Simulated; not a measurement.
# Charge state +1 of H_i (8-fold void) in Al2O3 (R-3c), part 2 of 2

How does the lattice of Al2O3 (R-3c) respond to H_i (8-fold void) at charge +1, and which states lie at the filling edge? The model is a cell of 80 host atoms with 1 H put in.

Plane-wave PAW DFT, PBEsol; relaxation and single points of a defect supercell at fixed charge in a uniform background.

So far. Step 3 (Single point): Under PBEsol at one point at (¼, ¼, ¼), the highest filled state is spread over 49 of 81 atoms, and the lowest empty one, 6.30 eV above it, is spread over 79 of 81 atoms.

### Step 3. Single point (continued)

Valence density in the bc plane at fractional x = 0.495, through the centre, with atoms of O and H within 0.45 Å of it. It is the smooth field of the valence electrons, not physical close to the nuclei.

Ten even steps from '_' (0.0 e/Å³) to '@' (6.2 e/Å³), each cell a mean:
```
__________________________________________________________
__________________________________________________________
__________________________________________________________
__..::..______________________..::::..____________________
__::++**--________..::..______..==##++..______..::::..____
__..==@@%%--______::****--______::##@@++..____..==##++..__
____..==**--..____..==%%**::______::++==..______::##%%==..
________....________..--==::________....__________::==--..
__________________________..__________________________..__
__________________________________________________________
__________________________________________________________
__________________________________________________________
__________________________________________________________
__________________________________________________________
__________________________________________________________
__..::..______________________..::::..____________________
__::++##--__________..________..==##++..______..::::..____
__..==@@%%--______..--==..______::##@@++..____..==##++..__
____..--++--..____..==%%**::______::++==..______::##%%==..
________....________..==++--________......________::----..
______________________..--::______________________________
________________________....______________________________
__________________________________________________________
__________________________________________________________
```
Columns run along b (10.3 Å), rows up along c (10.3 Å). Atoms in or near the plane, at fractional coordinates: O at (0.13, 0.28), O at (0.13, 0.77), O at (0.63, 0.28), O at (0.63, 0.78), O at (0.38, 0.20), O at (0.38, 0.72), O at (0.88, 0.22), O at (0.88, 0.72), H at (0.43, 0.12).

### Step 4. A run that was set up wrongly

The same state is set up once more, with less care.

The cell differs from the one that the last finished run ended in (a 10.280 → 8.224 Å, b 10.280 → 8.224 Å, c 10.280 → 8.224 Å).

Contents of qp1.try2/input.yaml:

```yaml
crystal:
  lattice:
    - [3.81909394, 2.20495491, 6.94123045]
    - [-3.81909394, 2.20495491, 6.94123045]
    - [0.0, -4.40990983, 6.94123045]
  atoms:
    - { symbol: Al, position: [0.31101196, 0.31564006, 0.33733859] }
    - { symbol: Al, position: [0.41944623, 0.43281679, 0.42952213] }
[... 7 atom lines left out ...]
    - { symbol: O, position: [0.28903603, 0.46800471, 0.12544666] }
[... 1 atom line left out ...]
    - { symbol: Al, position: [0.42646179, 0.42590579, 0.92052914] }
[... 11 atom lines left out ...]
    - { symbol: Al, position: [0.17645189, 0.67880137, 0.17502355] }
[... 3 atom lines left out ...]
    - { symbol: O, position: [0.37767172, 0.72204366, 0.02704119] }
[... 2 atom lines left out ...]
    - { symbol: Al, position: [0.32496718, 0.82430811, 0.82237315] }
[... 4 atom lines left out ...]
    - { symbol: O, position: [0.4718419, 0.6254176, 0.77728839] }
[... 7 atom lines left out ...]
    - { symbol: Al, position: [0.68366559, 0.16718063, 0.17118941] }
[... 2 atom lines left out ...]
    - { symbol: O, position: [0.53363141, 0.38351144, 0.19921673] }
[... 11 atom lines left out ...]
    - { symbol: O, position: [0.62508345, 0.27867876, 0.96989774] }
[... 3 atom lines left out ...]
    - { symbol: Al, position: [0.58210338, 0.58952512, 0.06417695] }
[... 11 atom lines left out ...]
    - { symbol: O, position: [0.72253967, 0.53156942, 0.87258047] }
[... 5 atom lines left out ...]
    - { symbol: H, position: [0.46885538, 0.43327754, 0.1245393] }
  host:
    repeats: [2, 2, 2]
    atoms:
      - { symbol: Al, position: [0.64792089, 0.64792089, 0.64792089] }
      - { symbol: Al, position: [0.85207911, 0.85207911, 0.85207911] }
      # ... 8 more atoms of the perfect host
total_charge: 1
basis:
  ecutwfc: 420
  xc_grid: 2
hamiltonian:
  xc: pbesol
kpoints:
  mp_grid: { grid: [1, 1, 1], shift: [0.25, 0.25, 0.25] }
scf:
  occupations: { method: fixed }
  max_iter: 50
output:
  forces: true
  eigenvalues: true
  charged_corrections:
    epsilon: [3.3, 3.3, 3.26]
    static_epsilon: [9.72, 9.72, 11.81]
    defect_position: [0.494839, 0.495925, 0.009237]
```

The run is started by

```console
dft run input.yaml --threads 2 --pin off --max-ram 3768MiB --backend cpu --events-out ev --progress --plain --runs-dir out
```

The job ended after 17 s (2 threads of Arm Neoverse V2, shared host; peak memory 0.81 GiB).

The run finished. A setting was moved off its sound value on purpose, so it serves as a test and not as the result.

The fault put into the input: a lattice far too small.

What was changed: crystal.lattice.

From the caveats of place-levels on the PBEsol run of this state at one point at (¼, ¼, ¼), each cut to its opening words:

- charge +1: how wide its charge is, is not read beside other atoms or cores, and a band state would take no correction
- charge +1: its displacements don't fall off away from the defect: farther atoms stand 0.019 Å off the host's places

### Step 5. Results

```
charge                                                                 : +1
total moment                                                           : none, the run has no spin polarisation
energy gained in the first finished relaxation of this state as set up : 7.08 eV, from the start as set up
largest displacement from the places given at the start                : 0.93 Å
neighbours of H81                                                      : O 1.02, O 1.67, Al 2.02, Al 2.12, O 2.17, O 2.28, Al 2.33 Å
correction by place-levels, image charge and alignment (PBEsol)        : 0.24 eV
highest filled state at the first k-point                              : spread over 49 of 81 atoms
lowest empty state at the first k-point                                : 6.30 eV above it, spread over 79 of 81 atoms
```

In words: At charge +1 the cell relaxes by 7.08 eV from its start (a figure that depends in part on that start) in its first finished relaxation; after the last one (PBEsol) atoms stand up to 0.93 Å from the places given at the start; at the first k-point the highest filled state is spread over 49 of 81 atoms and the lowest empty one lies 6.30 eV above it. place-levels (PBEsol) holds charge +1 at 0 μB, and puts (+1/0) at 4.79 eV (no change of the lowest state) above the valence top, with a gap of 6.03 eV. The energy fell by 7.081 eV from the randomly displaced start; against the sites as typed, H81 ends farthest off, by 0.93 Å, once the mean shift is taken out. H81 ends 0.93 Å from where it was put, so the defect's name tells the start alone. Limits: one k-point off the zone centre stands for the whole zone; PBEsol makes the gap too small and tends to spread out bound carriers.

[Logs are printed without paths, hosts, clocks, repeated set-up lines and the standing remarks that a program may print on its own settings, such as how far it seeks lower states.]

[Hosts, paths, dates, database ids (printed as entryN), source tags and the programs' standing remarks are cut or masked in the printed files.]

[A defect's name tells the site on which it was built; relaxed atoms can leave that site.]

[For some hosts the program warned that the k-mesh of the response run may be too coarse for force constants and the static dielectric constant; such warnings are not shown here.]
